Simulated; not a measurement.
# V_Br in Na3BrO (Pm-3m), charge 0, part 2 of 2

One charge state (0) of a vacancy in Na3BrO (Pm-3m), run in a cell of 60 host atoms with 1 Br taken out.

Plane-wave PAW DFT, PBEsol; relaxation and single points of a defect supercell.

So far: Set-up; Geometry, PBEsol.

**3. Single point**

Level of this step: plane-wave PAW DFT, PBEsol; single point of a neutral defect supercell on the structure relaxed with PBEsol.

The relaxed structure is kept and the sampling changed to a 2×2×2 shifted mesh. This run also reports how far each state near the gap is spread, and the spin density at the nuclei.

The sampling is now a 2×2×2 shifted mesh.

Input file q0_M1.point/input.yaml:

```yaml
crystal:
  checkpoint: "../q0_M1.relax.run"
  host: checkpoint
basis:
  ecutwfc: 420
  xc_grid: 2
hamiltonian:
  xc: pbesol
kpoints:
  mp_grid: { grid: [2, 2, 2], shift: [0.5, 0.5, 0.5] }
magnetization:
  spin_polarized: true
  initial_magnetization: 1
  spin_locking: { lock_magnetization: hard }
scf:
  occupations: { method: fermi_dirac, width: 0.01 }
  max_iter: 80
output:
  forces: true
  eigenvalues: true
  charged_corrections:
    epsilon: 3.26
    static_epsilon: 9.4
    defect_position: [0.666667, 0.666667, 0.5]
  eigenstates: { localisation: true }
  populations: true
  efg: {}
checkpoint:
  read: "../q0_M1.relax.run"
  write: "../q0_M1.point.run"
  compress: false
  write_wavefunctions: false
  write_every: 100000
```

Started as:

```
dft run input.yaml --threads 4 --pin off --max-ram 7536MiB --backend cpu --events-out ev --progress --plain --runs-dir out
```

Numbers of over 12 decimals in the logs are rounded to 6 here.

The program printed:

```text
[...]
crystal.checkpoint: the structure is that of <dir>, a `relax` run, at its step 4: its result, under pbesol at a charge of 0 e; 59 atoms read, 0 with a starting moment; crystal.structure_sha256 for this input is
[...]
Crystal: 59 atoms, lattice volume = 1124.429 Å³
Basis set: ecut = 420 eV, 22007 PW (Γ), exchange–correlation on 144×180×128 points (8 copies of the dense FFT grid, shifted against one another)
Bands: 296, of which v1, the nominal top of the filled ones, is band 237 counted from 1 (236 counted from 0)
Symmetry: 1 space group operations
[...]
k-points: 4 of 8 (time reversal used)
[...]
Starting moments: Σ|m| = 1 μB on 59 of 59 sites; this step starts from the density that it was given
[...]
SCF iter   8: F=-90011.336214 eV  HF=-90011.336214 eV  |F-HF|=3.78e-10  |Δ(HF+E_count)|=   5.76e-9  Δρ=3.53e-7 (↑2.93e-7 ↓3.53e-7)  dr2=6.69e-9  dr2_m=1.48e-10  M=1.000 μB ∫|m|=1.012 μB  ethr=1.75e-11  ⟨swp⟩=3.0  Hψ=4582  notcnv=0
SCF 1 converged in 8 iterations: F = -90011.336214 eV  dr2 = 6.69e-9
[...]
SCF converged after 8 iterations
Stability checked in part: among states of this total moment the steps that led to this state did not find it unstable. No probe was made; neither looks for a lower state of another moment (fixed_total_moment; see scf.lower_state_search)
Magnetization: 1.0000 μB (237.0000 up, 236.0000 down)
Absolute magnetization: 1.0133 μB (∫|ρ↑−ρ↓|, with the PAW one-centre terms)
[...]
Per-site moments (μB) at R_I (Å): [(0.00022213, 0.936505), (0.000430298, 0.935986), (0.000430828, 0.935413), [... 56 left out ...]
Free energy (F): -90011.336214 eV
[...]
Internal energy: -90011.336214 eV  (E = F + TS)
E sigma→0 (E₀):  -90011.336214 eV
Fermi energy:    5.292995 (↑ 5.580524, ↓ 4.403947) eV
[...]
--- Forces (eV/Å), atoms counted from 1 ---
  atom   1  Na     0.00227644    -0.00122529     0.00105850
  atom   2  Na    -0.00283403     0.00541845    -0.00222343
  [... 21 atoms left out ...]
  atom  24  Na     0.00502731    -0.01244375     0.00257178
  [... 7 atoms left out ...]
  atom  32  Na    -0.00213551    -0.00966893    -0.00606180
  [... 2 atoms left out ...]
  atom  35  Na    -0.01419377     0.00153075    -0.00921654
  atom  36  Na     0.00974037     0.00133081    -0.00435759
  [... 10 atoms left out ...]
  atom  47  Na     0.00423589    -0.01203147     0.00678035
  [... 2 atoms left out ...]
  atom  50  Na    -0.00864368    -0.00343540     0.00544044
  atom  51  Na     0.01178411    -0.00103168     0.00785383
  atom  52  Na     0.00411225     0.01269752    -0.00179370
  atom  53  Na    -0.00541033    -0.01540261     0.00084124
  atom  54  Na    -0.00916692     0.01268726    -0.00312062
  [... 5 atoms left out ...]
  max |Σ_I F_I| component: 5.93e-6 eV/Å
--- PAW observables at the nuclei: V_zz in 10²¹ V/m², potentials from the cell's mean, atoms counted from 1 ---
  [... 46 lines on atoms farther from the defect left out ...]
  atom  24  Na V_zz =    -4.090208   η = 0.0258   by run symmetry: allowed
            electrostatic potential = -976.299125 V   contact ρ = 5877.067764 e/Å³   contact ρ_s (e/Å³): all electrons +0.151868, valence +0.147605
  [... 14 lines on atoms farther from the defect left out ...]
  atom  32  Na V_zz =    -4.073862   η = 0.0289   by run symmetry: allowed
[...]
atom  35  Na V_zz =    -4.089906   η = 0.0302   by run symmetry: allowed
[...]
atom  36  Na V_zz =    -4.080336   η = 0.0290   by run symmetry: allowed
[...]
atom  47  Na V_zz =    -4.078524   η = 0.0300   by run symmetry: allowed
[...]
atom  50  Na V_zz =    -4.087214   η = 0.0274   by run symmetry: allowed
[...]
atom  51  Na V_zz =    -4.080135   η = 0.0285   by run symmetry: allowed
[...]
atom  52  Na V_zz =    -4.088304   η = 0.0198   by run symmetry: allowed
[...]
atom  53  Na V_zz =    -4.092982   η = 0.0199   by run symmetry: allowed
[...]
atom  54  Na V_zz =    -4.098895   η = 0.0259   by run symmetry: allowed
[...]
--- Band table (eV; the first three rows and the last of 8) ---
[...]
[... further k-points left out ...]
--- Löwdin populations: 59 sites ---
  site symbol       q [e]    m [muB]
     0     Na      8.3383     0.0009
     1     Na      8.3388     0.0017
  [... 21 atoms left out ...]
    23     Na      8.3677     0.0476
  [... 7 atoms left out ...]
    31     Na      8.3687     0.0484
  [... 2 atoms left out ...]
    34     Na      8.3698     0.0499
    35     Na      8.3692     0.0490
  [... 10 atoms left out ...]
    46     Na      8.3690     0.0489
  [... 2 atoms left out ...]
    49     Na      8.3692     0.0490
    50     Na      8.3694     0.0493
    51     Na      8.3686     0.0486
    52     Na      8.3685     0.0484
    53     Na      8.3681     0.0483
  [... 5 atoms left out ...]
  spilling = 0.004739 (of n_electrons = 473.000000)
```

The job ended after 3.8 min (4 threads of Arm Neoverse V1, shared host; peak memory 6 GiB).

Reading the cycles: dr2 is the Hartree energy of the density residual (eV), the measure of convergence; HF is the Harris–Foulkes estimate of the energy, which meets the free energy F at convergence.

Under PBEsol at a 2×2×2 shifted mesh the largest force component on this structure is 0.02 eV/Å.

States next to the filling edge at the first k-point, on the run's own zero (eigenstates.tsv). The participation number counts the atoms that a state is spread over, of 59; bands count from 0.

```csv
spin,band,energy (eV),occupation,participation,largest share on,share
down,230,3.156,1.00,15.4,O14,0.10
down,231,3.158,1.00,14.0,O13,0.12
down,232,3.164,1.00,12.3,O28,0.14
down,233,3.172,1.00,9.4,O14,0.16
down,234,3.227,1.00,13.5,O13,0.12
down,235,3.231,1.00,11.9,O14,0.14
down,236,5.701,0.00,33.4,Na35,0.05
down,237,6.341,0.00,50.6,Na32,0.03
down,238,6.746,0.00,42.6,Na35,0.04
down,239,7.042,0.00,40.6,Na47,0.05
down,240,7.482,0.00,43.2,Br10,0.04
up,231,3.150,1.00,14.6,O13,0.12
up,232,3.155,1.00,11.4,O28,0.15
up,233,3.167,1.00,8.4,O14,0.17
up,234,3.218,1.00,13.4,O13,0.12
up,235,3.224,1.00,10.0,O14,0.15
up,236,5.030,1.00,23.1,Na35,0.06
up,237,6.181,0.00,52.7,Na32,0.03
up,238,6.584,0.00,40.5,Na35,0.06
up,239,6.850,0.00,30.1,Na36,0.07
up,240,7.259,0.00,29.2,Na32,0.09
up,241,7.427,0.00,45.7,Br27,0.04
```

Under PBEsol at the first k-point of a 2×2×2 shifted mesh, the highest filled state is spin up, spread over 23 of 59 atoms, and the lowest empty one, 0.67 eV above it, is spin down, spread over 33 of 59 atoms.

Löwdin populations of the atoms near the centre, and their excess over far atoms of the same element, which can also hold differences between inequivalent host sites (the log counts sites from 0):

```csv
atom,distance from the centre (Å),electrons,excess
Na35,3.21,8.370,0.031
Na47,3.22,8.369,0.030
Na53,3.22,8.368,0.030
Na54,3.22,8.368,0.029
Na32,3.22,8.369,0.030
Na50,3.22,8.369,0.031
Na51,3.22,8.369,0.031
Na52,3.23,8.369,0.030
```

The atoms' spheres hold 0.19 of the 1 μB, none over 0.02 μB.

Isotropic hyperfine couplings from the contact spin densities (Fermi contact term with core polarisation, no dipolar part), the largest:

```csv
atom,isotope,distance from the centre (Å),contact spin density (e/Å³),A (MHz)
Br42,79Br,4.54,0.928,154.5
Br56,79Br,4.56,0.528,88.0
Br55,79Br,4.57,0.527,87.8
Br26,79Br,4.56,0.469,78.2
Br25,79Br,4.56,0.469,78.0
Br41,79Br,6.42,0.278,46.3
Br40,79Br,6.43,0.278,46.3
Br12,79Br,7.86,0.241,40.2
Br10,79Br,6.42,0.187,31.2
Br11,79Br,6.42,0.187,31.2
```

**4. Outcome**

```json
{
  "charge": "0",
  "total moment": "1.00 μB, locked in the input",
  "energy gained in the first finished relaxation of this state as set up": "0.24 eV, from the randomly displaced start",
  "largest displacement from the ideal sites": "0.02 Å",
  "atoms nearest to the centre": "Na 3.21, Na 3.22, Na 3.22, Na 3.22, Na 3.22, Na 3.22, Na 3.22, Na 3.23, Na 3.23, Na 3.23, Na 3.23, Na 3.23 Å",
  "highest filled state at the first k-point": "spin up, spread over 23 of 59 atoms",
  "lowest empty state at the first k-point": "0.67 eV above it, spin down, spread over 33 of 59 atoms",
  "largest contact hyperfine coupling": "154 MHz (79Br, Br42)"
}
```

At charge 0 the cell relaxes by 0.24 eV from its start (a figure that depends in part on that start) in its first finished relaxation; after the last one (PBEsol) atoms stand up to 0.02 Å from the ideal sites; at the first k-point the highest filled state is spread over 23 of 59 atoms and the lowest empty one lies 0.67 eV above it. place-levels (PBEsol) holds charge 0 at 1 μB, and puts (+1/0) at 1.68 eV and (0/−1) at 2.15 eV (with band filling) above the valence top, with a gap of 1.94 eV. The energy fell by 0.237 eV from the randomly displaced start; against the sites as typed, Br56 ends farthest off, by 0.02 Å, once the mean shift is taken out. Keep in mind: PBEsol makes the gap too small and tends to spread out bound carriers.

[Logs are printed without paths, hosts, clocks, repeated set-up lines and the standing remarks that a program may print on its own settings, such as how far it seeks lower states.]

[Hosts, paths, dates, database ids (printed as entryN), source tags and the programs' standing remarks are cut or masked in the printed files.]

[A defect's name tells the site on which it was built; relaxed atoms can leave that site.]

[For some hosts the program warned that the k-mesh of the response run may be too coarse for force constants and the static dielectric constant; such warnings are not shown here.]
